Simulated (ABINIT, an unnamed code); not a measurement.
# How the form of the self-energy moves the gap of CaF2 (Fluorite)

Wanted: the gap of CaF2 (Fluorite) under several approximations, with cost.

Method: PBE and many-body steps on it, plane waves, in ABINIT 10.8.3.

This is a report of a sequence of runs, with most program output left out.

## (1) Set-up

The structure is cubic, space group Fm-3m (No. 225). The conventional cell has a = 5.462 Å, b = 5.462 Å, c = 5.462 Å, α = 90.00°, β = 90.00°, γ = 90.00°. Nearest to Ca lie 8 F at 2.37 Å. Nearest to F lie 4 Ca at 2.37 Å. Farther neighbours and most contacts between anions are not listed.

The cell and positions come from the Crystallography Open Database and are kept as given unless a step says otherwise.

## (2) Empty states on the mesh, 6×6×6 mesh, 385 bands

This step: ABINIT 10.8.3; DFT, PBE, plane waves, norm-conserving pseudopotentials.

The sums over transitions need many empty states on a uniform mesh; this step solves for them.

run.abi

```
acell 3*1.0 Angstrom
rprim 
  -0.000000000000 2.731000000000 2.731000000000
  2.731000000000 0.000000000000 2.731000000000
  2.731000000000 2.731000000000 -0.000000000000
ntypat 2
znucl 20 9
natom 3
typat 1 2 2
xred 
  0.000000000000 0.000000000000 0.000000000000
  0.250000000000 0.250000000000 0.250000000000
  0.750000000000 0.750000000000 0.750000000000
pp_dirpath "pseudos"
pseudos "Ca.upf, F.upf"
ecut 36
ngkpt 6 6 6
nshiftk 1
shiftk 0 0 0
kptopt 1
chksymbreak 0
irdden 1
istwfk *1
nband 385
prtvol 0
optdriver 6
gwr_task "HDIAGO"
paral_kgb 0
occopt 1
indata_prefix "in"
outdata_prefix "out"
tmpdata_prefix "tmp"
```

Started as:

```console
OMP_NUM_THREADS=1 mpirun -n 4 abinit run.abi > log
```

Wall time 2 min (4 MPI ranks of Intel Xeon Platinum 8259CL at 2.50GHz (Skylake/Cascade Lake), shared host); peak memory 2 GiB; 8.1 min of CPU time.

This step gave:

```yaml
gap: 7.332 eV
k_of_the_valence_top: 0.5, 0.5, 0
k_of_the_conduction_bottom: 0, 0, 0
least_direct_gap: 7.585 eV
k_points_computed: 16
lowest_point_of_the_top_converged_band_above_the_valence_top: 240.7299 eV
```

On this mesh the gap is 7.332 eV.

The density comes from a self-consistent run that is not shown.

## (3) Screening, 6×6×6 mesh, 161 bands, screening to 212.2 eV

The RPA dielectric matrix is built and inverted for each q.

This step: RPA screening on PBE, plane waves, norm-conserving pseudopotentials.

run.abi: that of step 2 with these lines changed.

```diff
@@ -21,10 +21,11 @@
 chksymbreak 0
-irdden 1
 istwfk *1
-nband 385
-prtvol 0
-optdriver 6
-gwr_task "HDIAGO"
-paral_kgb 0
 occopt 1
+irdwfk 1
+optdriver 3
+nband 161
+ecuteps 7.8
+inclvkb 2
+awtr 1
+symchi 1
 indata_prefix "in"
```

The job ended after 11 min (4 MPI ranks; peak memory 2 GiB).

Numbers from this step:

| Property | Result |
| --- | --- |
| ε∞ with local fields, on this mesh, along the program's q direction | 2.179 |
| the same without local fields | 2.365 |
| plasma frequency | 28.50 eV |
| plane waves in the screening matrix | 283 |

Local fields lower ε∞ by 8 %.

## (4) G0W0, Godby-Needs plasmon pole

The self-energy is evaluated for the states that the input lists, and the levels follow from it, in one-shot runs by the linearised quasiparticle equation.

This step: G0W0 on PBE, plane waves, norm-conserving pseudopotentials.

run.abi: that of step 3 with these lines changed.

```diff
@@ -24,8 +24,17 @@
 irdwfk 1
-optdriver 3
+optdriver 4
 nband 161
+gwcalctyp 0
+ecutsigx 36
+symsigma 1
+nkptgw 2
+kptgw 
+  0.5000000000 0.5000000000 0.0000000000
+  0.0000000000 0.0000000000 0.0000000000
+bdgw 
+  10 14
+  10 15
 ecuteps 7.8
-inclvkb 2
-awtr 1
-symchi 1
+irdscr 1
+ppmodel 1
 indata_prefix "in"
```

Wall time 75 s (4 MPI ranks); peak memory 2 GiB.

This step gave:

```
G0W0 gap on the points computed              : 10.34 eV
starting gap on the mesh                     : 7.332 eV
k of the valence top                         : 0.5, 0.5, 0
k of the conduction bottom                   : 0, 0, 0
Z at the valence top                         : 0.813
Z at the conduction bottom                   : 0.89
least direct G0W0 gap on the computed points : 10.66 eV
```

The gap on the mesh goes from 7.33 eV to 10.34 eV, a correction of +3.01 eV.

## (5) G0W0, Hybertsen-Louie plasmon pole

run.abi: that of step 4 with these lines changed.

```diff
@@ -38,3 +38,3 @@
 irdscr 1
-ppmodel 1
+ppmodel 2
 indata_prefix "in"
```

Wall time 88 s (4 MPI ranks); peak memory 1.9 GiB; 5.8 min of CPU time.

Numbers from this step:

```
G0W0 gap on the points computed              : 10.98 eV
starting gap on the mesh                     : 7.332 eV
k of the valence top                         : 0.5, 0.5, 0
k of the conduction bottom                   : 0, 0, 0
Z at the valence top                         : 0.876
Z at the conduction bottom                   : 0.918
least direct G0W0 gap on the computed points : 11.29 eV
```

Against G0W0 in ABINIT (6×6×6 mesh, 161 bands, screening to 212.2 eV, Godby-Needs plasmon pole), the gap moves by +0.636 eV.

## (6) G0W0, Engel-Farid plasmon pole

run.abi: that of step 5 with these lines changed.

```diff
@@ -38,3 +38,3 @@
 irdscr 1
-ppmodel 2
+ppmodel 4
 indata_prefix "in"
```

Elapsed: 40 s, on 4 MPI ranks; peak memory 1.9 GiB.

Numbers from this step:

| Quantity | Value |
| --- | --- |
| G0W0 gap on the points computed | 10.46 eV |
| starting gap on the mesh | 7.332 eV |
| k of the valence top | 0.5, 0.5, 0 |
| k of the conduction bottom | 0, 0, 0 |
| least direct G0W0 gap on the computed points | 10.79 eV |

Against G0W0 in ABINIT (6×6×6 mesh, 161 bands, screening to 212.2 eV, Godby-Needs plasmon pole), the gap moves by +0.124 eV.

## (7) One-shot Hartree-Fock

This step: one-shot Hartree-Fock on PBE, plane waves, norm-conserving pseudopotentials.

run.abi: that of step 6 with these lines changed.

```diff
@@ -25,4 +25,4 @@
 optdriver 4
-nband 161
-gwcalctyp 0
+nband 16
+gwcalctyp 5
 ecutsigx 36
@@ -36,5 +36,4 @@
   10 15
-ecuteps 7.8
-irdscr 1
-ppmodel 4
+ixc_sigma 40
+fftgw 31
 indata_prefix "in"
```

Elapsed: 7.9 s, on 4 MPI ranks; peak memory 0.82 GiB.

This step gave:

```yaml
quasiparticle_gap_on_the_points_computed: 19.08 eV
starting_gap_on_the_mesh: 7.332 eV
k_of_the_valence_top: 0.5, 0.5, 0
k_of_the_conduction_bottom: 0, 0, 0
least_direct_quasiparticle_gap_on_the_computed_points: 19.36 eV
```

Against G0W0 in ABINIT (6×6×6 mesh, 161 bands, screening to 212.2 eV, Godby-Needs plasmon pole), the gap moves by +8.742 eV.

## (8) Screening, 6×6×6 mesh, 161 bands, screening to 212.2 eV

This step: RPA screening on PBE, plane waves, norm-conserving pseudopotentials.

run.abi: that of step 7 with these lines changed.

```diff
@@ -24,16 +24,14 @@
 irdwfk 1
-optdriver 4
-nband 16
-gwcalctyp 5
-ecutsigx 36
-symsigma 1
-nkptgw 2
-kptgw 
-  0.5000000000 0.5000000000 0.0000000000
-  0.0000000000 0.0000000000 0.0000000000
-bdgw 
-  10 14
-  10 15
-ixc_sigma 40
-fftgw 31
+optdriver 3
+nband 161
+ecuteps 7.8
+inclvkb 2
+awtr 1
+symchi 1
+gwcalctyp 2
+nfreqre 16
+freqremax 40 eV
+nfreqim 8
+spmeth 1
+nomegasf 120
 indata_prefix "in"
```

Wall time 29 min (4 MPI ranks); peak memory 2.3 GiB; 1.9 h of CPU time.

This step gave:

```
ε∞ with local fields, on this mesh, along the program's q direction : 2.183
the same without local fields                                       : 2.371
plasma frequency                                                    : 28.50 eV
plane waves in the screening matrix                                 : 283
```

## (9) G0W0, contour deformation

This step: G0W0 on PBE, plane waves, norm-conserving pseudopotentials.

run.abi: that of step 8 with these lines changed.

```diff
@@ -24,14 +24,16 @@
 irdwfk 1
-optdriver 3
+optdriver 4
 nband 161
+gwcalctyp 2
+ecutsigx 36
+symsigma 1
+nkptgw 2
+kptgw 
+  0.5000000000 0.5000000000 0.0000000000
+  0.0000000000 0.0000000000 0.0000000000
+bdgw 
+  10 14
+  10 15
 ecuteps 7.8
-inclvkb 2
-awtr 1
-symchi 1
-gwcalctyp 2
-nfreqre 16
-freqremax 40 eV
-nfreqim 8
-spmeth 1
-nomegasf 120
+irdscr 1
 indata_prefix "in"
```

Run time: 54 s. Hardware: 4 MPI ranks; peak memory 2.6 GiB; 3.6 min of CPU time.

Numbers from this step:

| Quantity | Value |
| --- | --- |
| G0W0 gap on the points computed | 10.32 eV |
| starting gap on the mesh | 7.332 eV |
| k of the valence top | 0.5, 0.5, 0 |
| k of the conduction bottom | 0, 0, 0 |
| least direct G0W0 gap on the computed points | 10.63 eV |

Against G0W0 in ABINIT (6×6×6 mesh, 161 bands, screening to 212.2 eV, Godby-Needs plasmon pole), the gap moves by −0.017 eV.

## (10) Side by side

Times are wall times on 4 MPI ranks of Intel Xeon Platinum 8259CL at 2.50GHz (Skylake/Cascade Lake), shared host, good to a factor of about two. A run's time includes the screening step that it read.

```tsv
run	mesh	bands	screening cutoff (eV)	DFT gap (eV)	gap on the mesh (eV)	direct (eV)	ε∞ used	time
G0W0, Godby-Needs plasmon pole	6×6×6	161	212.2	7.332	10.341	10.661	2.18	13 min
G0W0, Hybertsen-Louie plasmon pole	6×6×6	161	212.2	7.332	10.977	11.295	2.18	13 min
G0W0, Engel-Farid plasmon pole	6×6×6	161	212.2	7.332	10.465	10.789	2.18	12 min
one-shot Hartree-Fock	6×6×6	-	-	7.332	19.083	19.360	-	7.9 s
G0W0, contour deformation	6×6×6	161	212.2	7.332	10.324	10.634	2.18	30 min
```

## (11) Outcome

| Item | Value |
| --- | --- |
| G0W0, Godby-Needs plasmon pole | 10.341 eV |
| G0W0, Hybertsen-Louie plasmon pole | 10.977 eV |
| G0W0, Engel-Farid plasmon pole | 10.465 eV |
| one-shot Hartree-Fock | 19.083 eV |
| G0W0, contour deformation | 10.324 eV |
| known limits | not at the basis limit |

G0W0, Hybertsen-Louie plasmon pole: +0.636 eV against G0W0, Godby-Needs plasmon pole. G0W0, Engel-Farid plasmon pole: +0.124 eV against G0W0, Godby-Needs plasmon pole. One-shot Hartree-Fock: +8.742 eV against G0W0, Godby-Needs plasmon pole. G0W0, contour deformation: −0.017 eV against G0W0, Godby-Needs plasmon pole. Bare exchange alone opens the gap to 19.08 eV; against G0W0, correlation takes back 8.74 eV. Bands and cutoff are finite, so the gap is not at the basis limit. The miss can reach some tenths of an eV and take either sign; the mesh is an error of its own. In the G0W0 runs levels were corrected at 2 k points alone, so a gap called «on the mesh» is the least over those, and an edge elsewhere would be missed.

[Paths, hosts, dates, memory and timing lines, banners, echoed tables and standing remarks are left out of the program output.]

[Logs are printed without paths, hosts, clocks, repeated set-up lines and the standing remarks that a program may print on its own settings, such as how far it seeks lower states.]

[Runs of the session that timed out or met a known fault of the program may be left out.]

[Hosts, paths, dates, database ids (printed as entryN), source tags and the programs' standing remarks are cut or masked in the printed files.]

[G0W0 gaps are taken among the corrected bands and points alone; a level outside them can change the order at an edge.]

[Where the unnamed code stands beside ABINIT at settings called matched, ABINIT's density can come from a denser mesh and the files from another edition; pairs whose starting gaps differed by over 0.03 eV were left out, so agreement reads better than it is.]
